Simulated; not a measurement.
# The substitutional impurity C_O in CaO (Fm-3m) at charge +1, part 2 of 2

How does the lattice of CaO (Fm-3m) respond to C_O at charge +1, and which states lie at the filling edge? The model is a cell of 54 host atoms with 1 O taken out and 1 C put in.

Plane-wave PAW DFT, r2SCAN; relaxation and single points of a defect supercell at fixed charge in a uniform background.

So far: The structure; Geometry, r2SCAN.

### Step 3. Levels and charges at this geometry

Level of this step: plane-wave PAW DFT, r2SCAN; single point of a charged defect supercell on the structure relaxed with r2SCAN; PAW set soft_1.

Defect states can disperse in a cell of this size, so the energy is taken again at a 2×2×2 shifted mesh, on the relaxed structure. This run also reports how far each state near the gap is spread, and the spin density at the nuclei.

The sampling is now a 2×2×2 shifted mesh.

qp1_M1.point/input.yaml

```yaml
crystal:
  checkpoint: "../qp1_M1.relax.run"
  host: checkpoint
total_charge: 1
basis:
  ecutwfc: 500
  xc_grid: 2
hamiltonian:
  xc: r2scan
  pseudopotentials: { kind: paw, paw: { folder: soft_1 } }
kpoints:
  mp_grid: { grid: [2, 2, 2], shift: [0.5, 0.5, 0.5] }
magnetization:
  spin_polarized: true
  initial_magnetization: 1
  spin_locking: { lock_magnetization: hard }
scf:
  occupations: { method: fermi_dirac, width: 0.01 }
  max_iter: 100
output:
  forces: true
  eigenvalues: true
  charged_corrections:
    epsilon: 3.85
    static_epsilon: 16.67
    defect_position: [0.5, 0.5, 0.5]
  eigenstates: { localisation: true }
  populations: true
  efg: {}
checkpoint:
  read: "../qp1_M1.relax.run"
  write: "../qp1_M1.point.run"
  compress: false
  write_wavefunctions: false
  write_every: 100000
```

Command:

```console
dft run input.yaml --threads 4 --pin off --max-ram 15073MiB --backend cpu --events-out ev --progress --plain --runs-dir out
```

Numbers of over 12 decimals in the logs are rounded to 6 here.

The program printed:

```text
[...]
crystal.checkpoint: the structure is that of <dir>, a `relax` run, at its step 5: its result, under r2scan at a charge of 1 e; 54 atoms read, 0 with a starting moment; crystal.structure_sha256 for this input is
[...]
Crystal: 54 atoms, lattice volume = 744.345 Å³
Basis set: ecut = 500 eV, 18883 PW (Γ), exchange–correlation on 150×150×150 points (8 copies of the dense FFT grid, shifted against one another)
Bands: 269, of which v1, the nominal top of the filled ones, is band 215 counted from 1 (214 counted from 0)
Symmetry: 1 space group operations
[...]
k-points: 4 of 8 (time reversal used)
[...]
Stability of the state it starts from, as read at its close in the collinear treatment: not read, because the mixer in use, unlike msr1, does not test its closes by its own steps (another_mixer); its run was given moments
Starting moments: Σ|m| = 1 μB on 54 of 54 sites; this step starts from the density that it was given
[...]
SCF iter  11: F=-64325.609884 eV  HF=-64325.609884 eV  |F-HF|=1.29e-8  |Δ(HF+E_count)|=   3.98e-8  Δρ=6.88e-7 (↑6.88e-7 ↓6.10e-7)  dr2=3.43e-10  dr2_τ=3.70e-11  dr2_m=2.71e-9  M=1.000 μB ∫|m|=2.110 μB  ethr=1.00e-12  ⟨swp⟩=3.4  Hψ=4643  notcnv=0
SCF 1 converged in 11 iterations: F = -64325.609884 eV  dr2 = 3.43e-10
[...]
this state was not tested for a lower state beside it, because the mixer in use, unlike msr1, does not test its closes by its own steps (another_mixer; see scf.mixing.algorithm and scf.lower_state_search)
SCF converged after 11 iterations
Magnetization: 1.0000 μB (215.0000 up, 214.0000 down)
Absolute magnetization: 2.1463 μB (∫|ρ↑−ρ↓|, with the PAW one-centre terms)
[...]
Per-site moments (μB) at R_I (Å): [(0.000535079, 0.983123), (-1.970552010725412e-5, 0.986881), (-0.000254214, 0.986948), [... 51 left out ...]
Free energy (F): -64325.609884 eV
[...]
Internal energy: -64325.609884 eV  (E = F + TS)
E sigma→0 (E₀):  -64325.609884 eV
Fermi energy:    8.127166 (↑ 8.112730, ↓ 8.270846) eV
[...]
--- Forces (eV/Å), atoms counted from 1 ---
  atom   1  Ca    -0.00046251     0.00052251    -0.00071557
  atom   2  O      0.00060005     0.00404568     0.00182942
  [... 13 atoms left out ...]
  atom  16  O     -0.01111915     0.00925762    -0.00019340
  [... 11 atoms left out ...]
  atom  28  C     -0.00079453     0.00059588    -0.00050320
  atom  29  Ca     0.02027893     0.01711217    -0.01049354
  [... 2 atoms left out ...]
  atom  32  O      0.00003441     0.01101255    -0.01070210
  atom  33  Ca     0.01659471    -0.00957789     0.01586369
  atom  34  O     -0.00660176     0.00279646    -0.00440125
  atom  35  Ca     0.00817471    -0.01663969    -0.02176131
  [... 9 atoms left out ...]
  atom  45  Ca    -0.00943287     0.01819841     0.02022913
  [... 1 atom left out ...]
  atom  47  Ca    -0.01760557     0.01005479    -0.01772046
  [... 3 atoms left out ...]
  atom  51  Ca    -0.02123709    -0.01593466     0.00962573
  [... 3 atoms left out ...]
  max |Σ_I F_I| component: 3.95e-2 eV/Å
--- PAW observables at the nuclei: V_zz in 10²¹ V/m², potentials from the cell's mean, atoms counted from 1 ---
  [... 30 lines on atoms farther from the defect left out ...]
  atom  16  O  V_zz =    +0.615725   η = 0.5902   by run symmetry: allowed
            electrostatic potential = -624.767089 V   contact ρ = 2155.256095 e/Å³   contact ρ_s (e/Å³): all electrons -0.024376, valence -0.040139
  [... 22 lines on atoms farther from the defect left out ...]
  atom  28  C  V_zz =    +0.202330   η = 0.0486   by run symmetry: allowed
[...]
atom  29  Ca V_zz =    +1.295914   η = 0.0090   by run symmetry: allowed
[...]
atom  32  O  V_zz =    +0.539129   η = 0.6735   by run symmetry: allowed
[...]
atom  33  Ca V_zz =    +1.297112   η = 0.0092   by run symmetry: allowed
[...]
atom  34  O  V_zz =    +0.520790   η = 0.6271   by run symmetry: allowed
[...]
atom  35  Ca V_zz =    +1.301444   η = 0.0163   by run symmetry: allowed
[...]
atom  45  Ca V_zz =    +1.301022   η = 0.0165   by run symmetry: allowed
[...]
atom  47  Ca V_zz =    +1.294421   η = 0.0090   by run symmetry: allowed
[...]
atom  51  Ca V_zz =    +1.297075   η = 0.0085   by run symmetry: allowed
[...]
--- Charged-cell corrections in eV (Makov–Payne, q = +1.000 e, ε = 3.850 of the electrons, 16.670 with the ions) ---
[...]
E_corr1          = +0.595995  (monopole, q²α_M/2εL)
  F Makov-Payne    = n/a  (the rows are of the electrons' constant alone; dft place-levels tells what screens the charge)
[...]
--- Band table (eV; the first three rows and the last of 8) ---
[...]
[... further k-points left out ...]
--- Löwdin populations: 54 sites ---
  site symbol       q [e]    m [muB]
     0     Ca      8.3278     0.0002
     1      O      7.3634    -0.0000
  [... 13 atoms left out ...]
    15      O      7.3537    -0.0092
  [... 11 atoms left out ...]
    27      C      4.8761     0.8938
    28     Ca      8.3289     0.0005
  [... 2 atoms left out ...]
    31      O      7.3550     0.0211
    32     Ca      8.3289     0.0006
    33      O      7.3554     0.0207
    34     Ca      8.3288     0.0006
  [... 9 atoms left out ...]
    44     Ca      8.3288     0.0006
  [... 1 atom left out ...]
    46     Ca      8.3289     0.0006
  [... 3 atoms left out ...]
    50     Ca      8.3289     0.0005
  [... 3 atoms left out ...]
  spilling = 0.018193 (of n_electrons = 429.000000)
```

Elapsed: 5 min, on 4 threads of Arm Neoverse V1, shared host; peak memory 5.3 GiB.

Under r2SCAN at a 2×2×2 shifted mesh the largest force component on this structure is 0.02 eV/Å.

States next to the filling edge at the first k-point, on the run's own zero (eigenstates.tsv). The participation number counts the atoms that a state is spread over, of 54; bands count from 0.

| spin | band | energy (eV) | occupation | participation | largest share on | share |
| --- | --- | --- | --- | --- | --- | --- |
| down | 208 | 7.109 | 1.00 | 21.0 | O2 | 0.06 |
| down | 209 | 7.112 | 1.00 | 19.5 | O4 | 0.09 |
| down | 210 | 7.169 | 1.00 | 17.2 | C28 | 0.18 |
| down | 211 | 7.233 | 1.00 | 24.2 | O2 | 0.06 |
| down | 212 | 7.350 | 1.00 | 22.7 | O8 | 0.06 |
| down | 213 | 7.429 | 1.00 | 25.0 | C28 | 0.11 |
| down | 214 | 9.152 | 0.00 | 2.2 | C28 | 0.67 |
| down | 215 | 9.201 | 0.00 | 2.2 | C28 | 0.67 |
| down | 216 | 12.137 | 0.00 | 46.1 | Ca35 | 0.03 |
| down | 217 | 12.145 | 0.00 | 46.0 | Ca23 | 0.03 |
| down | 218 | 12.213 | 0.00 | 46.0 | Ca1 | 0.03 |
| up | 209 | 7.104 | 1.00 | 19.3 | O20 | 0.09 |
| up | 210 | 7.109 | 1.00 | 19.8 | O4 | 0.08 |
| up | 211 | 7.114 | 1.00 | 24.7 | O2 | 0.07 |
| up | 212 | 7.248 | 1.00 | 27.8 | O20 | 0.05 |
| up | 213 | 7.351 | 1.00 | 23.8 | O20 | 0.06 |
| up | 214 | 7.401 | 1.00 | 28.2 | O2 | 0.04 |
| up | 215 | 8.909 | 0.00 | 2.2 | C28 | 0.67 |
| up | 216 | 12.131 | 0.00 | 46.1 | Ca33 | 0.03 |
| up | 217 | 12.142 | 0.00 | 46.1 | Ca11 | 0.03 |
| up | 218 | 12.190 | 0.00 | 45.7 | Ca1 | 0.03 |
| up | 219 | 12.592 | 0.00 | 45.2 | Ca29 | 0.03 |

Under r2SCAN at the first k-point of a 2×2×2 shifted mesh, the highest filled state is spin down, spread over 25 of 54 atoms, and the lowest empty one, 1.48 eV above it, is spin up, spread over 2 of 54 atoms.

Valence electrons by atom (Löwdin), nearest atoms first, with the excess over far atoms of the same element, which can also hold differences between inequivalent host sites (the log counts sites from 0):

| atom | distance from the centre (Å) | electrons | excess |
| --- | --- | --- | --- |
| C28 | 0.00 | 4.876 | - |
| Ca33 | 2.54 | 8.329 | -0.005 |
| Ca35 | 2.54 | 8.329 | -0.005 |
| Ca51 | 2.54 | 8.329 | -0.005 |
| Ca29 | 2.54 | 8.329 | -0.005 |
| Ca45 | 2.54 | 8.329 | -0.005 |
| Ca47 | 2.54 | 8.329 | -0.005 |
| O16 | 3.38 | 7.354 | -0.008 |

The largest moments in the atoms' spheres: C28 0.67, O24 0.02, O32 0.02, O30 0.02, O26 0.02, O22 0.02 μB.

Isotropic hyperfine couplings from the contact spin densities (Fermi contact term with core polarisation, no dipolar part), the largest:

| atom | isotope | distance from the centre (Å) | contact spin density (e/Å³) | A (MHz) |
| --- | --- | --- | --- | --- |
| C28 | 13C | 0.00 | 0.282 | 47.0 |
| O24 | 17O | 3.38 | 0.0524 | -4.7 |
| O32 | 17O | 3.38 | 0.0524 | -4.7 |
| O30 | 17O | 3.38 | 0.0519 | -4.7 |
| O26 | 17O | 3.38 | 0.0519 | -4.7 |
| O22 | 17O | 3.38 | 0.0518 | -4.7 |
| O34 | 17O | 3.38 | 0.0518 | -4.7 |
| Ca45 | 43Ca | 2.54 | 0.0877 | -3.9 |
| Ca35 | 43Ca | 2.54 | 0.0876 | -3.9 |
| Ca47 | 43Ca | 2.54 | 0.0867 | -3.9 |

From the caveats of place-levels on the r2SCAN run of this state at a 2×2×2 shifted mesh, each cut to its opening words:

- charge +1 (1 μB): its alignment with the host at atomic sites is doubtful: the cell is too small to show whether the defect's potential has decayed: take a larger one
- charge +1 (1 μB): flagged: stability check not made

### Step 4. Summary of results

| Item | Value |
| --- | --- |
| charge | +1 |
| total moment | 1.00 μB, locked in the input |
| energy over the lowest state of this charge, uncorrected | 0.57 eV |
| energy gained in the first finished relaxation of this state as set up | 1.53 eV, from the randomly displaced start |
| largest displacement from the ideal sites | 0.14 Å |
| neighbours of C28 | Ca 2.54, Ca 2.54, Ca 2.54, Ca 2.54, Ca 2.54, Ca 2.54 Å |
| correction by place-levels, image charge and alignment (r2SCAN) | 0.18 eV |
| move of C28 off its site | 0.00 Å |
| highest filled state at the first k-point | spin down, spread over 25 of 54 atoms |
| lowest empty state at the first k-point | 1.48 eV above it, spin up, spread over 2 of 54 atoms |
| largest moment in an atom's sphere | 0.67 μB on C28 |
| largest contact hyperfine coupling | 47 MHz (13C, C28) |

In words: At charge +1 the cell relaxes by 1.53 eV from its start (a figure that depends in part on that start) in its first finished relaxation; after the last one (r2SCAN) atoms stand up to 0.14 Å from the ideal sites; at the first k-point the highest filled state is spread over 25 of 54 atoms and the lowest empty one lies 1.48 eV above it. place-levels (r2SCAN) holds charge +1 at 3 μB (lowest) and 1 μB (0.57 eV over the lowest), and puts (+1/0) at 1.63 eV above the valence top, with a gap of 4.20 eV. Another run of this charge, with another spin or start, lies 0.57 eV lower under r2SCAN at a 2×2×2 shifted mesh, so this is not the ground state. The energy fell by 1.532 eV from the randomly displaced start; against the sites as typed, Ca35 ends farthest off, by 0.14 Å, once the mean shift is taken out. Keep in mind: r2SCAN makes the gap too small and tends to spread out bound carriers.

[Logs are printed without paths, hosts, clocks, repeated set-up lines and the standing remarks that a program may print on its own settings, such as how far it seeks lower states.]

[Hosts, paths, dates, database ids (printed as entryN), source tags and the programs' standing remarks are cut or masked in the printed files.]

[A defect's name tells the site on which it was built; relaxed atoms can leave that site.]

[For some hosts the program warned that the k-mesh of the response run may be too coarse for force constants and the static dielectric constant; such warnings are not shown here.]
